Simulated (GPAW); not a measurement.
## Magnetic state of CrSBr from several starts

Wanted: the moments of CrSBr and the energy of each order that was tried.

Calculated with GPAW 26.7.0; PBE with U = 3.5 eV on Cr d; plane waves with GPAW's PAW setups, scalar-relativistic.

The experiments to compare with:

“Spin waves and magnetic exchange Hamiltonian in CrSBr” (2022, arxiv:2204.12461) reports for CrSBr, layered orthorhombic van der Waals, by single crystal neutron diffraction refinement (vapour-grown plate-shaped single crystal, 5 K): moment (static ordered moment per Cr) 3.56 ± 0.02 μB [refined moment exceeds the spin-only 3 muB; authors attribute the excess to a small …].

### 1. Set-up

It takes space group Pmmn (No. 59, orthorhombic). The conventional cell has a = 3.540 Å, b = 4.755 Å, c = 8.394 Å, α = 90.00°, β = 90.00°, γ = 90.00°. Cr has 4 S at 2.39 to 2.42 Å and 2 Br at 2.51 Å nearest. Nearest to S lie 4 Cr at 2.39 to 2.42 Å. Br has 2 Cr at 2.51 Å nearest. Farther neighbours and most contacts between anions are not listed.

The cell comes from a database of computed structures and need not be the stable phase.

### 2. Start 1: ferro ++

Parallel moments need no larger cell; this start tests for a ferromagnetic state only. A Hubbard term is added for the open shell, at a value in common use.

order1.py reads:

```python
import json
import numpy as np
from ase import Atoms
from ase.parallel import paropen, parprint
from gpaw import GPAW

atoms = Atoms(['Cr', 'Cr', 'S', 'S', 'Br', 'Br'],
    cell=[[3.54045614, 0.0, 0.0],
         [0.0, 4.75547185, 0.0],
         [0.0, 0.0, 8.39404235]],
    scaled_positions=[[0.5, 0.0, 0.8787434],
         [0.0, 0.5, 0.1212566],
         [0.5, 0.5, 0.92950143],
         [0.0, 0.0, 0.07049857],
         [0.0, 0.0, 0.66595786],
         [0.5, 0.5, 0.33404214]],
    pbc=True,
    magmoms=[3.0, 3.0, 0.0, 0.0, 0.0, 0.0])
atoms.calc = GPAW(mode={'name': 'pw', 'ecut': 550},
    xc='PBE',
    kpts={'size': (8, 6, 4), 'gamma': True},
    occupations={'name': 'fermi-dirac', 'width': 0.1},
    convergence={'density': 1e-05, 'energy': 1e-05},
    maxiter=200,
    setups={'Cr': ':d,3.5'},
    txt='order1.txt')
e = atoms.get_potential_energy(force_consistent=True)
res = {'free_energy': e, 'energy_sigma0': atoms.get_potential_energy(), 'fermi_energy': atoms.calc.get_fermi_level()}
res['moments'] = atoms.get_magnetic_moments().tolist()
res['total'] = atoms.get_magnetic_moment()
parprint('site moments (muB):', np.round(res['moments'], 3))
parprint(f"total moment: {res['total']:.3f} muB")
parprint(f'free energy: {e:.6f} eV')
atoms.calc.write('order1.gpw')
with paropen('results.json', 'w') as f:
    json.dump(res, f)
```

The run is started by

```console
> OMP_NUM_THREADS=1 mpirun -n 4 gpaw python order1.py > order1.log
```

Numbers of over 12 decimals in the logs are rounded to 6 here.

What it wrote:

```text
site moments (muB): [ 3.052  3.052 -0.168 -0.168 -0.053 -0.053]
total moment: 6.000 muB
free energy: -32.636145 eV

--- order1.txt ---
Input parameters:
  mode=PW(ecut=550),
  convergence={'density': 1e-05, 'energy': 1e-05},
  kpts=MonkhorstPack(size=(8, 6, 4), gamma=True),
  maxiter=200,
  occupations=Occupations(name='fermi-dirac', width=0.1),
  setups={'Cr': ':d,3.5'},
  xc=XC(name='PBE')

Diagonalizing LCAO Hamiltonian
Converting LCAO to pw mode
    .--------.
   /|        |
  / |  S     |
 *  |        |
 |  |Cr      |
 |  |        |
 Br |        |
 |  |        |
 |  |  Br    |
 |  |        |
 | Cr--------.
 | /        /
 S/        /
 *--------*

Atoms  # Å, Bohr magnetons
|   | symbol |        x |        y |        z |    initial magnetic moments |
|---|--------|----------|----------|----------|-----------------------------|
| 0 |     Cr | 1.770228 | 0.000000 | 7.376209 | ( 0.0000,  0.0000,  3.0000) |
| 1 |     Cr | 0.000000 | 2.377736 | 1.017833 | ( 0.0000,  0.0000,  3.0000) |
| 2 |      S | 1.770228 | 2.377736 | 7.802274 | ( 0.0000,  0.0000,  0.0000) |
| 3 |      S | 0.000000 | 0.000000 | 0.591768 | ( 0.0000,  0.0000,  0.0000) |
| 4 |     Br | 0.000000 | 0.000000 | 5.590078 | ( 0.0000,  0.0000,  0.0000) |
| 5 |     Br | 1.770228 | 2.377736 | 2.803964 | ( 0.0000,  0.0000,  0.0000) |

Unit cell  # Å
| periodic |        x |        y |        z |  lengths |    angles |
|----------|----------|----------|----------|----------|-----------|
|      yes | 3.540456 | 0.000000 | 0.000000 | 3.540456 | 90.000000 |
|      yes | 0.000000 | 4.755472 | 0.000000 | 4.755472 | 90.000000 |
|      yes | 0.000000 | 0.000000 | 8.394042 | 8.394042 | 90.000000 |

Number of symmetries: 4

BZ-sampling:
  Number of BZ points: 192
  Number of IBZ points: 60

  Monkhorst-Pack size: [8, 6, 4]
  Monkhorst-Pack shift: [0.0625, 0.083333, 0.125]

K-points  # in reciprocal-cell coordinates
|     |                                coordinates |     weight |
|-----|--------------------------------------------|------------|
|   0 | (  0.00000000,   0.00000000,   0.00000000) | 0.00520833 |
|   1 | (  0.00000000,   0.00000000,   0.25000000) | 0.01041667 |
|   2 | (  0.00000000,   0.00000000,   0.50000000) | 0.00520833 |
|   3 | (  0.00000000,   0.16666667,   0.00000000) | 0.01041667 |
|   4 | (  0.00000000,   0.16666667,   0.25000000) | 0.02083333 |
|   5 | (  0.00000000,   0.16666667,   0.50000000) | 0.01041667 |
|   6 | (  0.00000000,   0.33333333,   0.00000000) | 0.01041667 |
|   7 | (  0.00000000,   0.33333333,   0.25000000) | 0.02083333 |
|   8 | (  0.00000000,   0.33333333,   0.50000000) | 0.01041667 |
|   9 | (  0.00000000,   0.50000000,   0.00000000) | 0.00520833 |
| ... |                                            |            |
|  59 | (  0.50000000,   0.50000000,   0.50000000) | 0.00520833 |

Plane wave coefficients: 4168
Cutoff: 550.0 eV

Spin-components: 2 (collinear spins)
Bands:           31
Projectors:      32
Spin-degeneracy: 1
Datatype:        complex128

Parallelization:
  kpt:    4
  domain: 1
  band:   1

Density:
  Valence electrons: 38.0
  Components: 2
  Grid points: [20 27 48]
  Charge: 0.0  # |e|

Potential:
  Grid points: [20 27 48]

species:
  Cr:
    name:    Chromium
    Z:       24.0
    valence: 6
    core:    18
    charge:  0.0  # [|e|]
    Hubbard: {U: 3.5,  # eV
              l: 2,
              scale: True}
    compensation charges:
      type: gauss
      rc: 0.35  # [Å]
      lmax: 2
    cutoffs:
      filter: 2.14  # [Å]
      core: 3.04  # [Å]
    projectors
    | kind |    occ | energy [eV] | rcut [Å] |
    |------|--------|-------------|----------|
    |   4s |  1.000 |      -4.007 |    1.164 |
    |   4p |  0.000 |      -0.989 |    1.217 |
    |   3d |  5.000 |      -2.913 |    1.111 |
    |    s |        |      23.205 |    1.164 |
    |    p |        |      26.223 |    1.217 |
    |    d |        |      24.299 |    1.111 |

    Using partial waves for Cr as LCAO basis

  S:
    name:    Sulfur
    Z:       16.0
    valence: 6
    core:    10
    charge:  0.0  # [|e|]
    compensation charges:
      type: gauss
      rc: 0.24  # [Å]
      lmax: 2
    cutoffs:
      filter: 1.77  # [Å]
      core: 1.66  # [Å]
    projectors
    | kind |    occ | energy [eV] | rcut [Å] |
    |------|--------|-------------|----------|
    |   3s |  2.000 |     -17.254 |    0.974 |
    |   3p |  4.000 |      -7.008 |    0.979 |
    |    s |        |       9.957 |    0.974 |
    |    p |        |      20.203 |    0.979 |
    |    d |        |       0.000 |    0.900 |

    Using partial waves for S as LCAO basis

  Br:
    name:    Bromine
    Z:       35.0
    valence: 7
    core:    28
    charge:  0.0  # [|e|]
    compensation charges:
      type: gauss
      rc: 0.35  # [Å]
      lmax: 2
    cutoffs:
      filter: 1.98  # [Å]
      core: 2.38  # [Å]
    projectors
    | kind |    occ | energy [eV] | rcut [Å] |
    |------|--------|-------------|----------|
    |   4s |  2.000 |     -20.121 |    1.111 |
    |   4p |  5.000 |      -7.861 |    1.111 |
    |    s |        |       7.091 |    1.111 |
    |    p |        |      19.351 |    1.111 |
    |    d |        |       0.000 |    1.111 |

    Using partial waves for Br as LCAO basis

Reference energy: -220684.490153  # eV

eigensolver:
  PPCG
  Converge bands: occupied
  niter=2

density mixing:
  MSR1-Mixer
  Pratt-step length: 0.05
  Maximum mixing coefficient: 0.75
  Old densities: 10
  SVD Regularization: 0.005
  Good broyden scale: 1.0
  Trust region scale: 1.0
  Backstep threshold: 4.0
  History deletion threshold: 6.0
  Fourier metric: weight=20.0, sigma=0.015

occupation numbers:
  Fermi-Dirac:
    width: 0.1000  # eV

poisson solver:
  ecut: 4400.0  # eV

xc functional:
  name: PBE with 2 nearest neighbor stencil

convergence criteria:
- Maximum integral of absolute [dens]ity change: 1e-05 electrons / valence electron
- Maximum [total energy] change in last 3 cyles: 1e-05 eV / valence electron
- Maximum integral of absolute [eigenst]ate change: 4e-08 eV^2 / valence electron
maximum number of iterations: 200

SCF iterations
|iter     |      energy | eigst |  dens |  magmom |
|---------|-------------|-------|-------|---------|
|iter:   1|  -30.279082 | +0.12 |       |  +5.9661|
|iter:   2|  -29.953667 | -1.48 | -0.69 |  +5.9720|
|iter:   3|  -31.001889 | -2.04 | -0.77 |  +5.9788|
|iter:   4|  -32.331647 | -1.53 | -0.97 |  +5.9878|
|iter:   5|  -32.603532 | -2.34 | -1.43 |  +5.9949|
|iter:   6|  -32.617904 | -2.81 | -1.98 |  +5.9975|
|iter:   7|  -32.627730 | -3.65 | -2.18 |  +6.0004|
|iter:   8|  -32.630079 | -4.15 | -2.27 |  +6.0010|
|iter:   9|  -32.634053 | -3.95 | -2.35 |  +6.0021|
|iter:  10|  -32.635408 | -4.31 | -2.62 |  +6.0008|
|iter:  11|  -32.635580 | -5.11 | -3.21 |  +6.0002|
|iter:  12|  -32.635583c| -6.05 | -3.80 |  +6.0002|
|iter:  13|  -32.635586c| -6.76 | -4.03 |  +6.0002|
|iter:  14|  -32.635589c| -7.15 | -4.24 |  +6.0002|
|iter:  15|  -32.635589c| -7.77c| -4.77 |  +6.0002|
|iter:  16|  -32.635589c| -7.94c| -5.16c|  +6.0002|

Converged in 16 steps
Energy contributions relative to reference atoms: (reference = -220684.490153)

Energy contributions:
  Kinetic:          24.715151
  Coulomb:         -30.707935
  Zero:              0.304216
  External:          0.000000
  Xc:              -26.946464
  Entropy:          -0.001112
  Spinorbit:         0.000000
  ----------------------------
  Free energy:     -32.636145
  Extrapolated:    -32.635589

dipole moment: (-34.005264, -45.675212, 0.000082)  # |e|*Ang

Total magnetic moment: (0.000000, 0.000000, 6.000228)

Local magnetic moments
|        x |        y |         z |
|----------|----------|-----------|
| 0.000000 | 0.000000 |  3.051877 |  # Cr   0
| 0.000000 | 0.000000 |  3.051878 |  # Cr   1
| 0.000000 | 0.000000 | -0.168143 |  # S    2
| 0.000000 | 0.000000 | -0.168142 |  # S    3
| 0.000000 | 0.000000 | -0.053233 |  # Br   4
| 0.000000 | 0.000000 | -0.053232 |  # Br   5

Fermi level: 3.516
Eigenvalues  # (at kpt = [0.000, 0.000, 0.000])
| band index |      eig [eV] | occ [0-1] |      eig [eV] | occ [0-1] |
|------------|---------------|-----------|---------------|-----------|
|          0 |       -11.315 |     1.000 |       -11.358 |     1.000 |
|        ... |               |           |               |           |
|         11 |        -0.086 |     1.000 |         1.368 |     1.000 |
|         12 |         0.412 |     1.000 |         1.581 |     1.000 |
|         13 |         0.495 |     1.000 |         2.393 |     1.000 |
|         14 |         0.509 |     1.000 |         2.865 |     0.999 |
|         15 |         0.933 |     1.000 |         2.962 |     0.996 |
|         16 |         1.484 |     1.000 |         5.811 |     0.000 |
|         17 |         1.514 |     1.000 |         6.163 |     0.000 |
|         18 |         2.225 |     1.000 |         6.250 |     0.000 |
|         19 |         2.475 |     1.000 |         6.806 |     0.000 |
|         20 |         2.957 |     0.996 |         6.874 |     0.000 |
|         21 |         3.118 |     0.982 |         7.276 |     0.000 |
|         22 |         4.144 |     0.002 |         7.411 |     0.000 |
|         23 |         4.185 |     0.001 |         7.442 |     0.000 |
|         24 |         5.386 |     0.000 |         7.472 |     0.000 |
|         25 |         5.538 |     0.000 |         7.542 |     0.000 |
|         26 |         8.397 |     0.000 |         8.731 |     0.000 |
|        ... |               |           |               |           |
|         30 |        11.046 |     0.000 |        11.661 |     0.000 |

Gap: 0.935 eV
Transition (v -> c):
  (s=0, k=0, n=21, [0.00, 0.00, 0.00]) -> (s=0, k=48, n=22, [0.50, 0.00, 0.00])
Direct/indirect transitions are different
Direct gap: 1.027 eV
Transition at: (s=0, k=0, n=21, [0.00, 0.00, 0.00])
```

Wall time 80 s (4 MPI ranks of Arm Neoverse V2, shared host); peak memory 1.2 GiB.

Spin moment in the augmentation sphere by atom:

```
atom  spin moment in the augmentation sphere (μB)
 Cr1                                         3.05
 Cr2                                         3.05
  S3                                        -0.17
  S4                                        -0.17
 Br5                                        -0.05
 Br6                                        -0.05
```

This step gave:

```yaml
magnetization: 6.000 μB
final_state: ferromagnetic
```

After 16 cycles the largest moment stands at 3.05 μB.

### 3. Order 2, typed as antiferro +-

An opposed order shows whether the pairs that it reverses prefer unlike signs.

order2.py is the script of step 2 with these lines changed:

```diff
@@ -17,3 +17,3 @@
     pbc=True,
-    magmoms=[3.0, 3.0, 0.0, 0.0, 0.0, 0.0])
+    magmoms=[3.0, -3.0, 0.0, 0.0, 0.0, 0.0])
 atoms.calc = GPAW(mode={'name': 'pw', 'ecut': 550},
@@ -25,3 +25,3 @@
     setups={'Cr': ':d,3.5'},
-    txt='order1.txt')
+    txt='order2.txt')
 e = atoms.get_potential_energy(force_consistent=True)
@@ -33,3 +33,3 @@
 parprint(f'free energy: {e:.6f} eV')
-atoms.calc.write('order1.gpw')
+atoms.calc.write('order2.gpw')
 with paropen('results.json', 'w') as f:
```

The run is started by

```console
> OMP_NUM_THREADS=1 mpirun -n 4 gpaw python order2.py > order2.log
```

What it wrote:

```text
site moments (muB): [ 3.006 -3.006  0.029 -0.029 -0.043  0.043]
total moment: -0.000 muB
free energy: -32.539196 eV

--- order2.txt ---
Input parameters:
  mode=PW(ecut=550),
  convergence={'density': 1e-05, 'energy': 1e-05},
  kpts=MonkhorstPack(size=(8, 6, 4), gamma=True),
  maxiter=200,
  occupations=Occupations(name='fermi-dirac', width=0.1),
  setups={'Cr': ':d,3.5'},
  xc=XC(name='PBE')

Diagonalizing LCAO Hamiltonian
Converting LCAO to pw mode
    .--------.
   /|        |
  / |  S     |
 *  |        |
 |  |Cr      |
 |  |        |
 Br |        |
 |  |        |
 |  |  Br    |
 |  |        |
 | Cr--------.
 | /        /
 S/        /
 *--------*

Atoms  # Å, Bohr magnetons
|   | symbol |        x |        y |        z |    initial magnetic moments |
|---|--------|----------|----------|----------|-----------------------------|
| 0 |     Cr | 1.770228 | 0.000000 | 7.376209 | ( 0.0000,  0.0000,  3.0000) |
| 1 |     Cr | 0.000000 | 2.377736 | 1.017833 | ( 0.0000,  0.0000, -3.0000) |
| 2 |      S | 1.770228 | 2.377736 | 7.802274 | ( 0.0000,  0.0000,  0.0000) |
| 3 |      S | 0.000000 | 0.000000 | 0.591768 | ( 0.0000,  0.0000,  0.0000) |
| 4 |     Br | 0.000000 | 0.000000 | 5.590078 | ( 0.0000,  0.0000,  0.0000) |
| 5 |     Br | 1.770228 | 2.377736 | 2.803964 | ( 0.0000,  0.0000,  0.0000) |

Unit cell  # Å
| periodic |        x |        y |        z |  lengths |    angles |
|----------|----------|----------|----------|----------|-----------|
|      yes | 3.540456 | 0.000000 | 0.000000 | 3.540456 | 90.000000 |
|      yes | 0.000000 | 4.755472 | 0.000000 | 4.755472 | 90.000000 |
|      yes | 0.000000 | 0.000000 | 8.394042 | 8.394042 | 90.000000 |

Number of symmetries: 4

BZ-sampling:
  Number of BZ points: 192
  Number of IBZ points: 60

  Monkhorst-Pack size: [8, 6, 4]
  Monkhorst-Pack shift: [0.0625, 0.083333, 0.125]

Plane wave coefficients: 4168
Cutoff: 550.0 eV

Spin-components: 2 (collinear spins)
Bands:           27
Projectors:      32
Spin-degeneracy: 1
Datatype:        complex128

Parallelization:
  kpt:    4
  domain: 1
  band:   1

Density:
  Valence electrons: 38.0
  Components: 2
  Grid points: [20 27 48]
  Charge: 0.0  # |e|

Potential:
  Grid points: [20 27 48]

[... setups left out ...]
Reference energy: -220684.490153  # eV

eigensolver:
  PPCG
  Converge bands: occupied
  niter=2

density mixing:
  MSR1-Mixer
  Pratt-step length: 0.05
  Maximum mixing coefficient: 0.75
  Old densities: 10
  SVD Regularization: 0.005
  Good broyden scale: 1.0
  Trust region scale: 1.0
  Backstep threshold: 4.0
  History deletion threshold: 6.0
  Fourier metric: weight=20.0, sigma=0.015

occupation numbers:
  Fermi-Dirac:
    width: 0.1000  # eV

poisson solver:
  ecut: 4400.0  # eV

xc functional:
  name: PBE with 2 nearest neighbor stencil

convergence criteria:
- Maximum integral of absolute [dens]ity change: 1e-05 electrons / valence electron
- Maximum [total energy] change in last 3 cyles: 1e-05 eV / valence electron
- Maximum integral of absolute [eigenst]ate change: 4e-08 eV^2 / valence electron
maximum number of iterations: 200

SCF iterations
|iter     |      energy | eigst |  dens |  magmom |
|---------|-------------|-------|-------|---------|
|iter:   1|  -30.191702 | +0.16 |       |  -0.0000|
|iter:   2|  -29.861498 | -1.43 | -0.73 |  -0.0000|
|iter:   3|  -30.960239 | -1.89 | -0.81 |  +0.0000|
|iter:   4|  -32.277191 | -1.39 | -1.02 |  -0.0000|
|iter:   5|  -32.507155 | -2.19 | -1.49 |  +0.0000|
|iter:   6|  -32.522370 | -2.73 | -2.02 |  +0.0000|
|iter:   7|  -32.530658 | -3.48 | -2.19 |  +0.0000|
|iter:   8|  -32.536826 | -3.62 | -2.31 |  -0.0000|
|iter:   9|  -32.538328 | -4.16 | -2.63 |  +0.0000|
|iter:  10|  -32.538382 | -4.59 | -2.81 |  -0.0000|
|iter:  11|  -32.538606c| -4.79 | -3.11 |  +0.0000|
|iter:  12|  -32.538614c| -6.00 | -3.83 |  +0.0000|
|iter:  13|  -32.538616c| -6.62 | -4.23 |  -0.0000|
|iter:  14|  -32.538617c| -7.16 | -4.57 |  +0.0000|
|iter:  15|  -32.538617c| -7.77c| -4.95 |  +0.0000|
|iter:  16|  -32.538617c| -7.84c| -5.22c|  -0.0000|

Converged in 16 steps
Energy contributions relative to reference atoms: (reference = -220684.490153)

Energy contributions:
  Kinetic:          24.803882
  Coulomb:         -30.777094
  Zero:              0.304604
  External:          0.000000
  Xc:              -26.869429
  Entropy:          -0.001158
  Spinorbit:         0.000000
  ----------------------------
  Free energy:     -32.539196
  Extrapolated:    -32.538617

dipole moment: (-34.006384, -45.676716, 0.000087)  # |e|*Ang

Total magnetic moment: (0.000000, 0.000000, -0.000000)

Local magnetic moments
|        x |        y |         z |
|----------|----------|-----------|
| 0.000000 | 0.000000 |  3.005749 |  # Cr   0
| 0.000000 | 0.000000 | -3.005748 |  # Cr   1
| 0.000000 | 0.000000 |  0.029405 |  # S    2
| 0.000000 | 0.000000 | -0.029406 |  # S    3
| 0.000000 | 0.000000 | -0.042939 |  # Br   4
| 0.000000 | 0.000000 |  0.042938 |  # Br   5

Fermi level: 3.497
Eigenvalues  # (at kpt = [0.000, 0.000, 0.000])
| band index |      eig [eV] | occ [0-1] |      eig [eV] | occ [0-1] |
|------------|---------------|-----------|---------------|-----------|
|          0 |       -11.349 |     1.000 |       -11.349 |     1.000 |
|        ... |               |           |               |           |
|         11 |         0.973 |     1.000 |         0.973 |     1.000 |
|         12 |         1.082 |     1.000 |         1.082 |     1.000 |
|         13 |         1.203 |     1.000 |         1.203 |     1.000 |
|         14 |         1.545 |     1.000 |         1.545 |     1.000 |
|         15 |         1.845 |     1.000 |         1.845 |     1.000 |
|         16 |         2.472 |     1.000 |         2.472 |     1.000 |
|         17 |         2.987 |     0.994 |         2.987 |     0.994 |
|         18 |         3.034 |     0.990 |         3.034 |     0.990 |
|         19 |         4.063 |     0.003 |         4.063 |     0.003 |
|         20 |         5.540 |     0.000 |         5.540 |     0.000 |
|         21 |         6.173 |     0.000 |         6.173 |     0.000 |
|         22 |         6.598 |     0.000 |         6.598 |     0.000 |
|         23 |         6.807 |     0.000 |         6.807 |     0.000 |
|         24 |         7.345 |     0.000 |         7.345 |     0.000 |
|         25 |         7.409 |     0.000 |         7.409 |     0.000 |
|         26 |         8.516 |     0.000 |         8.516 |     0.000 |

Gap: 1.019 eV
Transition (v -> c):
  (s=1, k=0, n=18, [0.00, 0.00, 0.00]) -> (s=0, k=2, n=19, [0.00, 0.00, 0.50])
Direct/indirect transitions are different
Direct gap: 1.029 eV
Transition at: (s=1->0, k=0, n=18, [0.00, 0.00, 0.00])
```

The job ended after 70 s (4 MPI ranks; peak memory 1.2 GiB; 4.6 min of CPU time).

Spin moment in the augmentation sphere by atom:

```
atom  spin moment in the augmentation sphere (μB)
 Cr1                                         3.01
 Cr2                                        -3.01
  S3                                         0.03
  S4                                        -0.03
 Br5                                        -0.04
 Br6                                         0.04
```

Read from the output:

| Quantity | Value |
| --- | --- |
| magnetization | 0 μB |
| final state | antiferromagnetic |

It lies 48.5 meV a seeded atom over the first start, and its largest moment is 3.01 μB against 3.05 μB.

[end of part 1 of 2]

[Logs and program files are shortened in this print: banners, set-up blocks, solver, clock and traceback lines can be left out without a mark of their own.]

[Logs are printed without paths, hosts, clocks, repeated set-up lines and the standing remarks that a program may print on its own settings, such as how far it seeks lower states.]

[Hosts, paths, dates, database ids (printed as entryN), source tags and the programs' standing remarks are cut or masked in the printed files.]

[Where a cell is said to come from a database of computed structures, the database is the Materials Project.]
